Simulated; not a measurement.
# Preparing YOF (P4/nmm) as a host crystal

Aim: the runs on the perfect crystal YOF (P4/nmm) that a defect calculation needs first.

Calculated with an electronic-structure code; plane-wave PAW DFT, LDA; single point of the host's primitive cell on a dense mesh, in the first sound run; inputs show where later runs differ.

**1. Set-up**

Symmetry: P4/nmm, No. 129, tetragonal system. The conventional cell has a = 3.771 Å, b = 3.771 Å, c = 5.355 Å, α = 90.00°, β = 90.00°, γ = 90.00°. Y has 4 O at 2.20 Å and 4 F at 2.43 Å nearest. Nearest to O lie 4 Y at 2.20 Å. Nearest to F lie 4 Y at 2.43 Å. Farther neighbours and most contacts between anions are not listed.

**2. Primitive cell on a dense mesh**

A dense mesh gives the host's converged energy, against which the supercell's sampling is tested.

dense/input.yaml reads:

```yaml
crystal:
  lattice:
    - [3.7707265118, 0.0, 0.0]
    - [0.0, 3.7707265118, 0.0]
    - [0.0, 0.0, 5.3553277103]
  atoms:
    - { symbol: "Y", position: [0.5, 0.0, 0.7131673423] }
    - { symbol: "Y", position: [0.0, 0.5, 0.2868326577] }
    - { symbol: O, position: [0.0, 0.0, 0.5] }
    - { symbol: O, position: [0.5, 0.5, 0.5] }
    - { symbol: F, position: [0.5, 0.5, 0.0] }
    - { symbol: F, position: [0.0, 0.0, 0.0] }
basis:
  ecutwfc: 420
  xc_grid: 2
hamiltonian:
  xc: lda
kpoints:
  mp_grid: { grid: [7, 7, 5] }
scf:
  occupations: { method: fermi_dirac, width: 0.01 }
  max_iter: 80
```

Launch:

```sh
$ dft run input.yaml --threads 4 --pin off --max-ram 7536MiB --backend cpu --events-out ev --progress --plain --runs-dir out
```

Numbers of over 12 decimals in the logs are rounded to 6 here.

The program printed:

```text
Engine: dft, x86_64-unknown-linux-gnu
Pseudopotentials: kind: paw
Pseudopotential: Y, paw, valence charge 11, recommended cutoff 420 eV (normal), Y.paw
Pseudopotential: O, paw, valence charge 6, recommended cutoff 420 eV (normal), O.paw
Pseudopotential: F, paw, valence charge 7, recommended cutoff 420 eV (normal), F.paw
Functional definition: SPW92
  exchange = slater_x
  correlation = pw_c
Crystal: 6 atoms, lattice volume = 76.144 Å³
Basis set: ecut = 420 eV, 1465 PW (Γ), exchange–correlation on 54×54×72 points (8 copies of the dense FFT grid, shifted against one another)
Bands: 30, of which v1, the nominal top of the filled ones, is band 24 counted from 1 (23 counted from 0)
Symmetry: 16 space group operations
Space group: P4/nmm (ITA 129), of the structure as read, at distance tolerance 4.2e-5 Å
k-points: 30 of 245
Non-local potential: Y, projectors of the file, l = 0: 3, l = 1: 2, l = 2: 2, l = 3: 1
Non-local potential: O, projectors of the file, l = 0: 2, l = 1: 2, l = 2: 1
Non-local potential: F, projectors of the file, l = 0: 2, l = 1: 2, l = 2: 1
PAW form: soft (Blöchl's): semilocal exchange-correlation on the pseudo side does not see the compensation charge
PAW frozen core: Y, regenerated for the run's functional, and the local potential with it (the file was generated under x = pbe(κ = 0.804, μ = 0.219515), c = pbe(β = 0.066725))
PAW frozen core: O, regenerated for the run's functional, and the local potential with it (the file was generated under x = pbe(κ = 0.804, μ = 0.219515), c = pbe(β = 0.066725))
PAW frozen core: F, regenerated for the run's functional, and the local potential with it (the file was generated under x = pbe(κ = 0.804, μ = 0.219515), c = pbe(β = 0.066725))
PAW one-centre angular grid: Y, 590 points (default); XC on 64 Gauss nodes
PAW one-centre angular grid: O, 110 points (default); XC on 64 Gauss nodes
PAW one-centre angular grid: F, 110 points (default); XC on 64 Gauss nodes
Initial density: superposition of atomic densities (neutral atoms: chi_scale 0, normalization atom), corrected by the library's trained network
Initial wavefunctions: pseudopotential atomic-orbital guess
Functional: x = slater, c = lda
SCF iter   1: F=—  HF=-10202.544266 eV  |F-HF|=—  |Δ(HF+E_count)|=         —  Δρ=1.91e-2  dr2=2.25e-1  ethr=1.77e-3  ⟨swp⟩=5.6  Hψ=3802  notcnv=0
preconditioner: auto → Resta (q_TF=auto, 2.526 Å⁻¹)  ε∞=3.8  [insulator: Δε(μ)=4.827 eV  Ē_g=16.865 eV  σ=0.010 eV  W_gap=1.00  n_scr=20 (ndim 8)  ℏωp=28.2 eV  f_vac=0.059  D(μ)=0.00/eV (n_scr^D=0)  ε∞_Penn≈3.8]
SCF iter   2: F=—  HF=-10202.487732 eV  |F-HF|=—  |Δ(HF+E_count)|=   5.65e-2  Δρ=5.62e-3  dr2=7.85e-3  ethr=4.69e-4  ⟨swp⟩=2.0  Hψ=1634  notcnv=0  defer=37
SCF iter   3: F=—  HF=-10202.485820 eV  |F-HF|=—  |Δ(HF+E_count)|=   1.91e-3  Δρ=2.38e-3  dr2=1.98e-3  ethr=1.64e-5  ⟨swp⟩=2.0  Hψ=1415  notcnv=0  defer=10
automatic band count: iteration 3 solves 29 bands in place of 30: the levels show a gap, and the empty bands left out lie too high to hold charge; the band table lists the bands solved (type scf.n_extra_bands for more)
SCF iter   4: F=—  HF=-10202.485447 eV  |F-HF|=—  |Δ(HF+E_count)|=   3.73e-4  Δρ=1.01e-3  dr2=5.11e-4  ethr=4.13e-6  ⟨swp⟩=2.1  Hψ=1202  notcnv=0  defer=10
SCF iter   5: F=—  HF=-10202.485318 eV  |F-HF|=—  |Δ(HF+E_count)|=   1.30e-4  Δρ=1.42e-4  dr2=1.75e-5  ethr=1.06e-6  ⟨swp⟩=2.0  Hψ=1282  notcnv=0  defer=10
SCF iter   6: F=—  HF=-10202.485320 eV  |F-HF|=—  |Δ(HF+E_count)|=   2.47e-6  Δρ=3.98e-5  dr2=1.12e-6  ethr=3.65e-8  ⟨swp⟩=2.3  Hψ=1461  notcnv=0  defer=10
SCF iter   7: F=-10202.485320 eV  HF=-10202.485320 eV  |F-HF|=1.45e-8  |Δ(HF+E_count)|=   1.16e-7  Δρ=6.20e-6  dr2=2.24e-8  ethr=2.08e-10  ⟨swp⟩=3.0  Hψ=2055  notcnv=0
SCF 1 converged in 7 iterations: F = -10202.485320 eV  dr2 = 2.24e-8
  greatest PAW one-centre occupation: 0.993 electrons in one spin orbital (limit 2), on the Y atom at site 1 (counted from 0), in its partial waves of l = 0
SCF converged after 7 iterations
Free energy (F): -10202.485320 eV
Harris-Foulkes:  -10202.485320 eV  (|F-HF|=1.45e-8)
Internal energy: -10202.485320 eV  (E = F + TS)
E sigma→0 (E₀):  -10202.485320 eV
Fermi energy:    11.129801 eV
--- Per-component energies (eV) ---
  E_band       = -199.019154
  E_kinetic    = 1379.751105
  E_local      = -2710.929194  (includes V_loc(G=0)·N_el)
  E_nonlocal   = 358.813322
  E_hartree    = 944.207404
  E_xc         = -650.457750
  E_vxc        = -793.409765  (∫ρ·V_xc dr)
  E_paw        = -6118.775067  (= ΣΔE_a)
  E_vpaw       = -321.669442  (= ΣTr[D̂ρ^β])
  E_aug_tail   = 0.009203  (compensation charges beyond the density's cutoff)
  E_ewald      = -3406.183863
  E_core_change = 1.079518  (= ΣΔE_core)
  E_smearing   = -0.000000  (= −TS)
  E_closure    = 0.000000  (closes the sum)
  Σ components = -10202.485320   (vs F -10202.485320, Δ=0.00e0)
```

Run time: 0.56 s. Hardware: 4 threads of AMD EPYC 9R14 (Zen 4), shared host; peak memory 0.44 GiB; 1.8 s of CPU time.

In the SCF lines HF is the Harris–Foulkes energy and dr2 the Hartree energy of the density residual, in eV; the loop may stop once dr2 is under the threshold and the program's other checks hold. Hψ counts applications of the Hamiltonian.

**3. Self-consistent run**

This step: plane-wave PAW DFT, LDA; single point of the defect-free supercell, a test of its k-points.

System of this step: YOF (P4/nmm). The cell holds 96 atoms: 32 Y, 32 O and 32 F. Cell: a = 10.665 Å, b = 10.665 Å, c = 10.711 Å, α = 90.0°, β = 90.0°, γ = 90.0°.

pristine.sampling/input.yaml reads:

```yaml
crystal:
  lattice:
    - [7.5414530236, 7.5414530236, 0.0]
    - [-7.5414530236, 7.5414530236, 0.0]
    - [0.0, 0.0, 10.7106554206]
  atoms:
    - { symbol: "Y", position: [0.125, 0.375, 0.3565836712] }
    - { symbol: "Y", position: [0.375, 0.125, 0.3565836712] }
    - { symbol: "Y", position: [0.125, 0.125, 0.1434163288] }
    - { symbol: "Y", position: [0.375, 0.375, 0.1434163288] }
    - { symbol: O, position: [0.0, 0.0, 0.25] }
    - { symbol: O, position: [0.25, 0.25, 0.25] }
    - { symbol: O, position: [0.0, 0.25, 0.25] }
    - { symbol: O, position: [0.25, 0.0, 0.25] }
    - { symbol: F, position: [0.0, 0.25, 0.0] }
    - { symbol: F, position: [0.25, 0.0, 0.0] }
    - { symbol: F, position: [0.0, 0.0, 0.0] }
    - { symbol: F, position: [0.25, 0.25, 0.0] }
    - { symbol: "Y", position: [0.125, 0.375, 0.8565836712] }
    - { symbol: "Y", position: [0.375, 0.125, 0.8565836712] }
    - { symbol: "Y", position: [0.125, 0.125, 0.6434163288] }
    - { symbol: "Y", position: [0.375, 0.375, 0.6434163288] }
    - { symbol: O, position: [0.0, 0.0, 0.75] }
    - { symbol: O, position: [0.25, 0.25, 0.75] }
    - { symbol: O, position: [0.0, 0.25, 0.75] }
    - { symbol: O, position: [0.25, 0.0, 0.75] }
    - { symbol: F, position: [0.0, 0.25, 0.5] }
    - { symbol: F, position: [0.25, 0.0, 0.5] }
    - { symbol: F, position: [0.0, 0.0, 0.5] }
    - { symbol: F, position: [0.25, 0.25, 0.5] }
    - { symbol: "Y", position: [0.125, 0.875, 0.3565836712] }
    - { symbol: "Y", position: [0.375, 0.625, 0.3565836712] }
    - { symbol: "Y", position: [0.125, 0.625, 0.1434163288] }
    - { symbol: "Y", position: [0.375, 0.875, 0.1434163288] }
    - { symbol: O, position: [0.0, 0.5, 0.25] }
    - { symbol: O, position: [0.25, 0.75, 0.25] }
    - { symbol: O, position: [0.0, 0.75, 0.25] }
    - { symbol: O, position: [0.25, 0.5, 0.25] }
    - { symbol: F, position: [0.0, 0.75, 0.0] }
    - { symbol: F, position: [0.25, 0.5, 0.0] }
    - { symbol: F, position: [0.0, 0.5, 0.0] }
    - { symbol: F, position: [0.25, 0.75, 0.0] }
    - { symbol: "Y", position: [0.125, 0.875, 0.8565836712] }
    - { symbol: "Y", position: [0.375, 0.625, 0.8565836712] }
    - { symbol: "Y", position: [0.125, 0.625, 0.6434163288] }
    - { symbol: "Y", position: [0.375, 0.875, 0.6434163288] }
    - { symbol: O, position: [0.0, 0.5, 0.75] }
    - { symbol: O, position: [0.25, 0.75, 0.75] }
    - { symbol: O, position: [0.0, 0.75, 0.75] }
    - { symbol: O, position: [0.25, 0.5, 0.75] }
    - { symbol: F, position: [0.0, 0.75, 0.5] }
    - { symbol: F, position: [0.25, 0.5, 0.5] }
    - { symbol: F, position: [0.0, 0.5, 0.5] }
    - { symbol: F, position: [0.25, 0.75, 0.5] }
    - { symbol: "Y", position: [0.625, 0.375, 0.3565836712] }
    - { symbol: "Y", position: [0.875, 0.125, 0.3565836712] }
    - { symbol: "Y", position: [0.625, 0.125, 0.1434163288] }
    - { symbol: "Y", position: [0.875, 0.375, 0.1434163288] }
    - { symbol: O, position: [0.5, 0.0, 0.25] }
    - { symbol: O, position: [0.75, 0.25, 0.25] }
    - { symbol: O, position: [0.5, 0.25, 0.25] }
    - { symbol: O, position: [0.75, 0.0, 0.25] }
    - { symbol: F, position: [0.5, 0.25, 0.0] }
    - { symbol: F, position: [0.75, 0.0, 0.0] }
    - { symbol: F, position: [0.5, 0.0, 0.0] }
    - { symbol: F, position: [0.75, 0.25, 0.0] }
    - { symbol: "Y", position: [0.625, 0.375, 0.8565836712] }
    - { symbol: "Y", position: [0.875, 0.125, 0.8565836712] }
    - { symbol: "Y", position: [0.625, 0.125, 0.6434163288] }
    - { symbol: "Y", position: [0.875, 0.375, 0.6434163288] }
    - { symbol: O, position: [0.5, 0.0, 0.75] }
    - { symbol: O, position: [0.75, 0.25, 0.75] }
    - { symbol: O, position: [0.5, 0.25, 0.75] }
    - { symbol: O, position: [0.75, 0.0, 0.75] }
    - { symbol: F, position: [0.5, 0.25, 0.5] }
    - { symbol: F, position: [0.75, 0.0, 0.5] }
    - { symbol: F, position: [0.5, 0.0, 0.5] }
    - { symbol: F, position: [0.75, 0.25, 0.5] }
    - { symbol: "Y", position: [0.625, 0.875, 0.3565836712] }
    - { symbol: "Y", position: [0.875, 0.625, 0.3565836712] }
    - { symbol: "Y", position: [0.625, 0.625, 0.1434163288] }
    - { symbol: "Y", position: [0.875, 0.875, 0.1434163288] }
    - { symbol: O, position: [0.5, 0.5, 0.25] }
    - { symbol: O, position: [0.75, 0.75, 0.25] }
    - { symbol: O, position: [0.5, 0.75, 0.25] }
    - { symbol: O, position: [0.75, 0.5, 0.25] }
    - { symbol: F, position: [0.5, 0.75, 0.0] }
    - { symbol: F, position: [0.75, 0.5, 0.0] }
    - { symbol: F, position: [0.5, 0.5, 0.0] }
    - { symbol: F, position: [0.75, 0.75, 0.0] }
    - { symbol: "Y", position: [0.625, 0.875, 0.8565836712] }
    - { symbol: "Y", position: [0.875, 0.625, 0.8565836712] }
    - { symbol: "Y", position: [0.625, 0.625, 0.6434163288] }
    - { symbol: "Y", position: [0.875, 0.875, 0.6434163288] }
    - { symbol: O, position: [0.5, 0.5, 0.75] }
    - { symbol: O, position: [0.75, 0.75, 0.75] }
    - { symbol: O, position: [0.5, 0.75, 0.75] }
    - { symbol: O, position: [0.75, 0.5, 0.75] }
    - { symbol: F, position: [0.5, 0.75, 0.5] }
    - { symbol: F, position: [0.75, 0.5, 0.5] }
    - { symbol: F, position: [0.5, 0.5, 0.5] }
    - { symbol: F, position: [0.75, 0.75, 0.5] }
basis:
  ecutwfc: 420
  xc_grid: 2
hamiltonian:
  xc: lda
kpoints:
  mp_grid: { grid: [1, 1, 1] }
scf:
  occupations: { method: fermi_dirac, width: 0.01 }
  max_iter: 80
```

The program printed:

```text
[...]
Crystal: 96 atoms, lattice volume = 1218.305 Å³
Basis set: ecut = 420 eV, 23799 PW (Γ), exchange–correlation on 144×144×144 points (8 copies of the dense FFT grid, shifted against one another)
Bands: 480, of which v1, the nominal top of the filled ones, is band 384 counted from 1 (383 counted from 0)
Symmetry: 256 space group operations
[...]
k-points: 1
[...]
SCF iter   1: F=—  HF=-163240.136167 eV  |F-HF|=—  |Δ(HF+E_count)|=         —  Δρ=1.84e-2  dr2=3.31e0  ethr=1.77e-3  ⟨swp⟩=6.0  Hψ=1854  notcnv=0  defer=14
[...]
SCF iter   7: F=-163239.269016 eV  HF=-163239.269016 eV  |F-HF|=1.82e-7  |Δ(HF+E_count)|=   2.32e-6  Δρ=5.41e-6  dr2=3.20e-7  ethr=1.30e-10  ⟨swp⟩=3.0  Hψ=1017  notcnv=0
SCF 1 converged in 7 iterations: F = -163239.269016 eV  dr2 = 3.20e-7
[...]
SCF converged after 7 iterations
Free energy (F): -163239.269016 eV
[...]
Internal energy: -163239.269016 eV  (E = F + TS)
E sigma→0 (E₀):  -163239.269016 eV
Fermi energy:    11.141271 eV
[...]
```

Run time: 5.7 s. Hardware: 4 threads; peak memory 1.7 GiB.

Numbers from this step:

| Quantity | Value |
| --- | --- |
| energy over dense mesh | 0.005168 eV/atom |

[end of part 1 of 3]

[Logs are printed without paths, hosts, clocks, repeated set-up lines and the standing remarks that a program may print on its own settings, such as how far it seeks lower states.]

[Hosts, paths, dates, database ids (printed as entryN), source tags and the programs' standing remarks are cut or masked in the printed files.]

[Runs of the host that timed out are not shown.]

[For some hosts the program warned that the k-mesh of the response run may be too coarse for force constants and the static dielectric constant; such warnings are not always shown.]
